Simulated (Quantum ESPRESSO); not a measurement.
# KI: band edges, effective masses and transport, part 2 of 3

Wanted: the gap, valleys, effective masses and constant-relaxation-time transport of KI.

Quantum ESPRESSO 7.5; DFT LDA, scalar-relativistic, plane waves, PseudoDojo norm-conserving pseudopotentials.

So far, gap on the ground-state mesh (eV): step 2 (a first look on a coarse mesh) 3.60.

## (3) Ground state

The self-consistent density of the unstrained cell, on which its band runs build.

The input, scf.in:

```
&CONTROL
  calculation = 'scf'
  prefix      = 'x'
  outdir      = './tmp'
  pseudo_dir  = './pseudo'
  tprnfor     = .true.
  tstress     = .true.
/
&SYSTEM
  ibrav       = 0
  nat         = 2
  ntyp        = 2
  ecutwfc     = 72.0
  occupations = 'fixed'
  nbnd        = 10
/
&ELECTRONS
  conv_thr         = 1.0d-12
  mixing_beta      = 0.7
  electron_maxstep = 100
/
ATOMIC_SPECIES
 K      39.0983  K.upf
 I     126.9045  I.upf
CELL_PARAMETERS angstrom
     0.000000000    3.532775000    3.532775000
     3.532775000    0.000000000    3.532775000
     3.532775000    3.532775000    0.000000000
ATOMIC_POSITIONS crystal
 K      0.000000000   0.000000000   0.000000000
 I      0.500000000   0.500000000   0.500000000
K_POINTS automatic
 6 6 6 0 0 0
```

The run is started by

```console
OMP_NUM_THREADS=1 mpirun -n 8 pw.x -nk 8 -in scf.in > scf.out
```

The log of the run:

```text
[banner, memory and clock lines left out]
Program PWSCF v.7.5

     Message from routine setup:
     using ibrav=0 with symmetry is DISCOURAGED, use correct ibrav instead

     G-vector sticks info

     bravais-lattice index     =            0
     lattice parameter (alat)  =       9.4413  a.u.
     unit-cell volume          =     595.0789 (a.u.)^3
     number of atoms/cell      =            2
     number of atomic types    =            2
     number of electrons       =        16.00
     number of Kohn-Sham states=           10
     kinetic-energy cutoff     =      72.0000  Ry
     charge density cutoff     =     288.0000  Ry
     scf convergence threshold =      1.0E-12
     mixing beta               =       0.7000
     number of iterations used =            8  plain     mixing
     Exchange-correlation= SLA  PW   NOGX NOGC
                           (   1   4   0   0   0   0   0)

     celldm(1)=   9.441258  celldm(2)=   0.000000  celldm(3)=   0.000000
     celldm(4)=   0.000000  celldm(5)=   0.000000  celldm(6)=   0.000000

     crystal axes: (cart. coord. in units of alat)
               a(1) = (   0.000000   0.707107   0.707107 )
               a(2) = (   0.707107   0.000000   0.707107 )
               a(3) = (   0.707107   0.707107   0.000000 )

     reciprocal axes: (cart. coord. in units 2 pi/alat)
               b(1) = ( -0.707107  0.707107  0.707107 )
               b(2) = (  0.707107 -0.707107  0.707107 )
               b(3) = (  0.707107  0.707107 -0.707107 )

     PseudoPot. # 1 for K  read from file:
     ./pseudo/K.upf
     Pseudo is Norm-conserving + core correction, Zval =  9.0
     Using radial grid of 2170 points,  6 beta functions with:
                l(1) =   0
                l(2) =   0
                l(3) =   1
                l(4) =   1
                l(5) =   2
                l(6) =   2

     PseudoPot. # 2 for I  read from file:
     ./pseudo/I.upf
     Pseudo is Norm-conserving + core correction, Zval =  7.0
     Using radial grid of 1182 points,  6 beta functions with:
                l(1) =   0
                l(2) =   0
                l(3) =   1
                l(4) =   1
                l(5) =   2
                l(6) =   2

     atomic species   valence    mass     pseudopotential
     K                 9.00    39.09830     K ( 1.00)
     I                 7.00   126.90450     I ( 1.00)

     48 Sym. Ops., with inversion, found

   Cartesian axes

     site n.     atom                  positions (alat units)
         1        K      tau(   1) = (   0.0000000   0.0000000   0.0000000  )
         2        I      tau(   2) = (   0.7071068   0.7071068   0.7071068  )

     number of k points=    16
                       cart. coord. in units 2pi/alat
        k(    1) = (   0.0000000   0.0000000   0.0000000), wk =   0.0092593
        k(    2) = (   0.1178511   0.1178511  -0.1178511), wk =   0.0740741
        k(    3) = (   0.2357023   0.2357023  -0.2357023), wk =   0.0740741
        k(    4) = (  -0.3535534  -0.3535534   0.3535534), wk =   0.0370370
        k(    5) = (   0.2357023   0.0000000  -0.0000000), wk =   0.0555556
        k(    6) = (   0.3535534   0.1178511  -0.1178511), wk =   0.2222222
        k(    7) = (  -0.2357023  -0.4714045   0.4714045), wk =   0.2222222
        k(    8) = (  -0.1178511  -0.3535534   0.3535534), wk =   0.2222222
        k(    9) = (   0.0000000  -0.2357023   0.2357023), wk =   0.1111111
        k(   10) = (   0.4714045   0.0000000  -0.0000000), wk =   0.0555556
        k(   11) = (  -0.1178511  -0.5892557   0.5892557), wk =   0.2222222
        k(   12) = (  -0.0000000  -0.4714045   0.4714045), wk =   0.1111111
        k(   13) = (  -0.7071068   0.0000000   0.0000000), wk =   0.0277778
        k(   14) = (  -0.2357023  -0.4714045   0.7071068), wk =   0.2222222
        k(   15) = (  -0.1178511  -0.3535534   0.5892557), wk =   0.2222222
        k(   16) = (  -0.7071068   0.2357023   0.0000000), wk =   0.1111111

     Dense  grid:    49229 G-vectors     FFT dimensions: (  54,  54,  54)

     Initial potential from superposition of free atoms

     starting charge      15.9839, renormalised to      16.0000
     Starting wfcs are    9 randomized atomic wfcs +    1 random wfcs

     per-process dynamical memory:    38.2 Mb

     Self-consistent Calculation

     iteration #  1     ecut=    72.00 Ry     beta= 0.70
     Davidson diagonalization with overlap
     ethr =  1.00E-02,  avg # of iterations =  5.4

     Threshold (ethr) on eigenvalues was too large:
     Diagonalizing with lowered threshold

     Davidson diagonalization with overlap
     ethr =  1.61E-04,  avg # of iterations =  7.0

     total energy              =     -86.08110742 Ry
     estimated scf accuracy    <       0.02234839 Ry

     iteration #  2     ecut=    72.00 Ry     beta= 0.70
     Davidson diagonalization with overlap
     ethr =  1.40E-04,  avg # of iterations =  2.2

     total energy              =     -86.08680985 Ry
     estimated scf accuracy    <       0.00311128 Ry

     iteration #  3     ecut=    72.00 Ry     beta= 0.70
     Davidson diagonalization with overlap
     ethr =  1.94E-05,  avg # of iterations =  6.2

     total energy              =     -86.08748934 Ry
     estimated scf accuracy    <       0.00008699 Ry

     iteration #  4     ecut=    72.00 Ry     beta= 0.70
     Davidson diagonalization with overlap
     ethr =  5.44E-07,  avg # of iterations =  5.0

     total energy              =     -86.08753331 Ry
     estimated scf accuracy    <       0.00000267 Ry

     iteration #  5     ecut=    72.00 Ry     beta= 0.70
     Davidson diagonalization with overlap
     ethr =  1.67E-08,  avg # of iterations =  3.2

     total energy              =     -86.08753433 Ry
     estimated scf accuracy    <       0.00000014 Ry

     iteration #  6     ecut=    72.00 Ry     beta= 0.70
     Davidson diagonalization with overlap
     ethr =  8.54E-10,  avg # of iterations =  3.6

     total energy              =     -86.08753438 Ry
     estimated scf accuracy    <       0.00000002 Ry

     iteration #  7     ecut=    72.00 Ry     beta= 0.70
     Davidson diagonalization with overlap
     ethr =  1.48E-10,  avg # of iterations =  2.8

     total energy              =     -86.08753438 Ry
     estimated scf accuracy    <          4.9E-09 Ry

     iteration #  8     ecut=    72.00 Ry     beta= 0.70
     Davidson diagonalization with overlap
     ethr =  3.06E-11,  avg # of iterations =  2.7

     total energy              =     -86.08753438 Ry
     estimated scf accuracy    <          7.7E-10 Ry

     iteration #  9     ecut=    72.00 Ry     beta= 0.70
     Davidson diagonalization with overlap
     ethr =  4.83E-12,  avg # of iterations =  2.8

     total energy              =     -86.08753438 Ry
     estimated scf accuracy    <          2.0E-12 Ry

     iteration # 10     ecut=    72.00 Ry     beta= 0.70
     Davidson diagonalization with overlap
     ethr =  1.00E-13,  avg # of iterations =  4.2

     End of self-consistent calculation

          k = 0.0000 0.0000 0.0000 (  6183 PWs)   bands (ev):

   -27.0792 -10.7616 -10.7616 -10.7616  -9.5127   1.1084   1.1084   1.1084
     4.7117   7.4088

          k = 0.1179 0.1179-0.1179 (  6129 PWs)   bands (ev):

   -27.0787 -10.8111 -10.7623 -10.7623  -9.4318   0.6600   1.0134   1.0134
     5.3611   7.3152

          k = 0.2357 0.2357-0.2357 (  6135 PWs)   bands (ev):

   -27.0775 -10.8967 -10.7637 -10.7637  -9.2815  -0.0034   0.8383   0.8383
     6.1663   7.8787

          k =-0.3536-0.3536 0.3536 (  6164 PWs)   bands (ev):

   -27.0769 -10.9345 -10.7644 -10.7644  -9.2103  -0.2748   0.7569   0.7569
     6.3574   8.5570

          k = 0.2357 0.0000-0.0000 (  6134 PWs)   bands (ev):

   -27.0785 -10.8086 -10.7665 -10.7665  -9.4225   0.5831   0.9944   0.9944
     5.5052   6.8183

          k = 0.3536 0.1179-0.1179 (  6155 PWs)   bands (ev):

   -27.0775 -10.8593 -10.7697 -10.7686  -9.3288   0.1658   0.8065   0.8595
     6.2659   6.8438

          k =-0.2357-0.4714 0.4714 (  6168 PWs)   bands (ev):

   -27.0768 -10.9014 -10.7736 -10.7687  -9.2478  -0.1141   0.6245   0.7496
     6.6140   7.9066

          k =-0.1179-0.3536 0.3536 (  6137 PWs)   bands (ev):

   -27.0770 -10.8975 -10.7772 -10.7645  -9.2558  -0.0623   0.6444   0.7649
     6.6943   7.8227

          k = 0.0000-0.2357 0.2357 (  6137 PWs)   bands (ev):

   -27.0779 -10.8540 -10.7720 -10.7613  -9.3460   0.2836   0.8518   0.8936
     6.1021   7.1468

          k = 0.4714 0.0000-0.0000 (  6154 PWs)   bands (ev):

   -27.0770 -10.8313 -10.7765 -10.7765  -9.3526   0.1204   0.8073   0.8073
     6.0819   6.5085

          k =-0.1179-0.5893 0.5893 (  6142 PWs)   bands (ev):

   -27.0764 -10.8328 -10.7894 -10.7773  -9.3274   0.1014   0.5661   0.7359
     6.2085   7.0619

          k =-0.0000-0.4714 0.4714 (  6135 PWs)   bands (ev):

   -27.0764 -10.8597 -10.7969 -10.7713  -9.2780   0.1492   0.3239   0.7148
     6.8544   7.8668

          k =-0.7071 0.0000 0.0000 (  6130 PWs)   bands (ev):

   -27.0762 -10.8113 -10.7816 -10.7816  -9.3700   0.0728   0.7296   0.7296
     5.8080   6.5915

          k =-0.2357-0.4714 0.7071 (  6141 PWs)   bands (ev):

   -27.0768 -10.8627 -10.7833 -10.7719  -9.2948   0.0695   0.6199   0.7154
     6.7694   7.0922

          k =-0.1179-0.3536 0.5893 (  6148 PWs)   bands (ev):

   -27.0764 -10.8614 -10.7884 -10.7781  -9.2780   0.0967   0.4427   0.6455
     7.1334   7.4887

          k =-0.7071 0.2357 0.0000 (  6130 PWs)   bands (ev):

   -27.0762 -10.8123 -10.8038 -10.7889  -9.3186   0.2028   0.5234   0.5393
     6.5499   7.2410

     highest occupied, lowest unoccupied level (ev):     1.1084    4.7117

!    total energy              =     -86.08753438 Ry
     estimated scf accuracy    <          1.8E-13 Ry

     The total energy is the sum of the following terms:
     one-electron contribution =     -29.81029141 Ry
     hartree contribution      =      19.04887314 Ry
     xc contribution           =     -20.40244051 Ry
     ewald contribution        =     -54.92367560 Ry

     convergence has been achieved in  10 iterations

     Forces acting on atoms (cartesian axes, Ry/au):

     atom    1 type  1   force =     0.00000000    0.00000000    0.00000000
     atom    2 type  2   force =     0.00000000    0.00000000    0.00000000

     Total force =     0.000000     Total SCF correction =     0.000000

     Computing stress (Cartesian axis) and pressure

          total   stress  (Ry/bohr**3)                   (kbar)     P=      -13.19
  -0.00008964  -0.00000000   0.00000000          -13.19       -0.00        0.00
  -0.00000000  -0.00008964  -0.00000000           -0.00      -13.19       -0.00
  -0.00000000   0.00000000  -0.00008964           -0.00        0.00      -13.19

     XML data file, charge density, pseudopotentials, collected wavefunctions
```

The job ended after 4.1 s (8 MPI ranks of Intel Xeon 6975P-C (Granite Rapids), shared host; peak memory 0.09 GiB; 31 s of CPU time).

This step gave:

```
free energy                  : -1171.2806 eV
energy per atom              : -585.6403 eV
pressure                     : -1.319 GPa
gap on the ground-state mesh : 3.603 eV
```

At this level the gap is 3.60 eV on the k-mesh of the self-consistent run, which can miss the band edges.

## (4) Band mesh and path

A mesh of 16×16×16 points at fixed density shows where the extrema lie and feeds the interpolation.

The input, nscf.in:

```
&CONTROL
  verbosity = 'high'
  calculation = 'nscf'
  prefix      = 'x'
  outdir      = './tmp'
  pseudo_dir  = './pseudo'
/
&SYSTEM
  nbnd = 16
  ibrav       = 0
  nat         = 2
  ntyp        = 2
  ecutwfc     = 72.0
  occupations = 'fixed'
/
&ELECTRONS
  diago_full_acc = .true.
  diago_thr_init = 1.0d-9
  conv_thr         = 1.0d-12
  mixing_beta      = 0.7
  electron_maxstep = 100
/
ATOMIC_SPECIES
 K      39.0983  K.upf
 I     126.9045  I.upf
CELL_PARAMETERS angstrom
     0.000000000    3.532775000    3.532775000
     3.532775000    0.000000000    3.532775000
     3.532775000    3.532775000    0.000000000
ATOMIC_POSITIONS crystal
 K      0.000000000   0.000000000   0.000000000
 I      0.500000000   0.500000000   0.500000000
K_POINTS automatic
 16 16 16 0 0 0
```

The run is started by

```console
OMP_NUM_THREADS=1 mpirun -n 8 pw.x -nk 8 -in nscf.in > nscf.out
```

The log of the run:

```text
[banner, memory and clock lines left out]
Program PWSCF v.7.5

     Atomic positions and unit cell read from directory:
     ./tmp/x.save/

     Message from routine setup:
     using ibrav=0 with symmetry is DISCOURAGED, use correct ibrav instead

     G-vector sticks info

     bravais-lattice index     =            0
     lattice parameter (alat)  =       9.4413  a.u.
     unit-cell volume          =     595.0789 (a.u.)^3
     number of atoms/cell      =            2
     number of atomic types    =            2
     number of electrons       =        16.00
     number of Kohn-Sham states=           16
     kinetic-energy cutoff     =      72.0000  Ry
     charge density cutoff     =     288.0000  Ry
     Exchange-correlation= SLA  PW   NOGX NOGC
                           (   1   4   0   0   0   0   0)

     celldm(1)=   9.441258  celldm(2)=   0.000000  celldm(3)=   0.000000
     celldm(4)=   0.000000  celldm(5)=   0.000000  celldm(6)=   0.000000

     crystal axes: (cart. coord. in units of alat)
               a(1) = (   0.000000   0.707107   0.707107 )
               a(2) = (   0.707107   0.000000   0.707107 )
               a(3) = (   0.707107   0.707107   0.000000 )

     reciprocal axes: (cart. coord. in units 2 pi/alat)
               b(1) = ( -0.707107  0.707107  0.707107 )
               b(2) = (  0.707107 -0.707107  0.707107 )
               b(3) = (  0.707107  0.707107 -0.707107 )

     PseudoPot. # 1 for K  read from file:
     ./pseudo/K.upf
     Pseudo is Norm-conserving + core correction, Zval =  9.0
     Using radial grid of 2170 points,  6 beta functions with:
                l(1) =   0
                l(2) =   0
                l(3) =   1
                l(4) =   1
                l(5) =   2
                l(6) =   2

     PseudoPot. # 2 for I  read from file:
     ./pseudo/I.upf
     Pseudo is Norm-conserving + core correction, Zval =  7.0
     Using radial grid of 1182 points,  6 beta functions with:
                l(1) =   0
                l(2) =   0
                l(3) =   1
                l(4) =   1
                l(5) =   2
                l(6) =   2

     atomic species   valence    mass     pseudopotential
     K                 9.00    39.09830     K ( 1.00)
     I                 7.00   126.90450     I ( 1.00)

     48 Sym. Ops., with inversion, found

   Cartesian axes

     site n.     atom                  positions (alat units)
         1        K      tau(   1) = (   0.0000000   0.0000000   0.0000000  )
         2        I      tau(   2) = (   0.7071068   0.7071068   0.7071068  )

   Crystallographic axes

     site n.     atom                  positions (cryst. coord.)
         1        K      tau(   1) = (  0.0000000  0.0000000  0.0000000  )
         2        I      tau(   2) = (  0.5000000  0.5000000  0.5000000  )

     number of k points=   145
                       cart. coord. in units 2pi/alat
        k(    1) = (   0.0000000   0.0000000   0.0000000), wk =   0.0004883
        k(    2) = (   0.0441942   0.0441942  -0.0441942), wk =   0.0039062
        k(    3) = (   0.0883883   0.0883883  -0.0883883), wk =   0.0039062
        k(    4) = (   0.1325825   0.1325825  -0.1325825), wk =   0.0039062
        k(    5) = (   0.1767767   0.1767767  -0.1767767), wk =   0.0039062
        k(    6) = (   0.2209709   0.2209709  -0.2209709), wk =   0.0039062
        [...]

                       cryst. coord.
        k(    1) = (   0.0000000   0.0000000   0.0000000), wk =   0.0004883
        k(    2) = (   0.0000000   0.0000000   0.0625000), wk =   0.0039062
        k(    3) = (   0.0000000   0.0000000   0.1250000), wk =   0.0039062
        k(    4) = (  -0.0000000  -0.0000000   0.1875000), wk =   0.0039062
        k(    5) = (   0.0000000   0.0000000   0.2500000), wk =   0.0039062
        k(    6) = (   0.0000000   0.0000000   0.3125000), wk =   0.0039062
        [...]

     Dense  grid:    49229 G-vectors     FFT dimensions: (  54,  54,  54)

     Dynamical RAM for                 wfc:       1.50 MB

     Dynamical RAM for     wfc (w. buffer):       1.50 MB

     Dynamical RAM for           str. fact:       1.50 MB

     Dynamical RAM for           local pot:       0.00 MB

     Dynamical RAM for          nlocal pot:       3.37 MB

     Dynamical RAM for                qrad:       2.73 MB

     Dynamical RAM for          rho,v,vnew:       5.86 MB

     Dynamical RAM for           G-vectors:       3.19 MB

     Dynamical RAM for          h,s,v(r/c):       0.05 MB

     Dynamical RAM for          <psi|beta>:       0.01 MB

     Dynamical RAM for                 psi:       3.00 MB

     Dynamical RAM for                hpsi:       3.00 MB

     Dynamical RAM for      wfcinit/wfcrot:       3.00 MB

     The potential is recalculated from file :
     ./tmp/x.save/charge-density

     Starting wfcs are    9 randomized atomic wfcs +    7 random wfcs

     Band Structure Calculation
     Davidson diagonalization with overlap

     Computing kpt #:     1  of    19 on this pool

     Computing kpt #:     2  of    19 on this pool

     Computing kpt #:     3  of    19 on this pool

     Computing kpt #:     4  of    19 on this pool

     Computing kpt #:     5  of    19 on this pool

     Computing kpt #:     6  of    19 on this pool

     Computing kpt #:     7  of    19 on this pool

     Computing kpt #:     8  of    19 on this pool

     Computing kpt #:     9  of    19 on this pool

     Computing kpt #:    10  of    19 on this pool

     Computing kpt #:    11  of    19 on this pool

     Computing kpt #:    12  of    19 on this pool

     Computing kpt #:    13  of    19 on this pool

     Computing kpt #:    14  of    19 on this pool

     Computing kpt #:    15  of    19 on this pool

     Computing kpt #:    16  of    19 on this pool

     Computing kpt #:    17  of    19 on this pool

     Computing kpt #:    18  of    19 on this pool

     Computing kpt #:    19  of    19 on this pool

     ethr =  1.00E-09,  avg # of iterations = 62.5

     End of band structure calculation

          k = 0.0000 0.0000 0.0000 (  6183 PWs)   bands (ev):

   -27.0792 -10.7616 -10.7616 -10.7616  -9.5127   1.1084   1.1084   1.1084
     4.7117   7.4088   7.4088   7.4088   8.1710   8.1710  10.6358  13.5809

          k = 0.0442 0.0442-0.0442 (  6132 PWs)   bands (ev):

   -27.0791 -10.7695 -10.7617 -10.7617  -9.5001   1.0313   1.0936   1.0936
     4.8212   7.3803   7.4527   7.4527   8.2158   8.2158  10.7791  13.1427

          k = 0.0884 0.0884-0.0884 (  6120 PWs)   bands (ev):

   -27.0789 -10.7913 -10.7620 -10.7620  -9.4647   0.8310   1.0521   1.0521
     5.1111   7.3276   7.5793   7.5793   8.3501   8.3501  11.1726  12.4861

          k = 0.1326 0.1326-0.1326 (  6117 PWs)   bands (ev):

   -27.0785 -10.8220 -10.7624 -10.7624  -9.4134   0.5700   0.9919   0.9919
     5.4912   7.3249   7.7756   7.7756   8.5705   8.5705  11.6331  11.9454

     [... levels at further points cut ...]
          k =-0.7071 0.3536 0.0000 (  6080 PWs)   bands (ev):

   -27.0762 -10.8222 -10.7963 -10.7963  -9.3018   0.3511   0.3511   0.4798
     7.3515   7.3515   7.5035   9.0268   9.7890  10.5296  10.9154  11.2124

     highest occupied, lowest unoccupied level (ev):     1.1084    4.7117

     XML data file, pseudopotentials, collected wavefunctions
```

Elapsed: 25 s, on 8 MPI ranks; peak memory 0.08 GiB.

Numbers from this step:

| Property | Result |
| --- | --- |
| gap on the band mesh | 3.603 eV |

(Part 2 of 3 ends here.)

[Launcher and loader lines and one remark on files are left out of these logs.]

[Logs are printed without paths, hosts, clocks, repeated set-up lines and the standing remarks that a program may print on its own settings, such as how far it seeks lower states.]

[Hosts, paths, dates, database ids (printed as entryN), source tags and the programs' standing remarks are cut or masked in the printed files.]
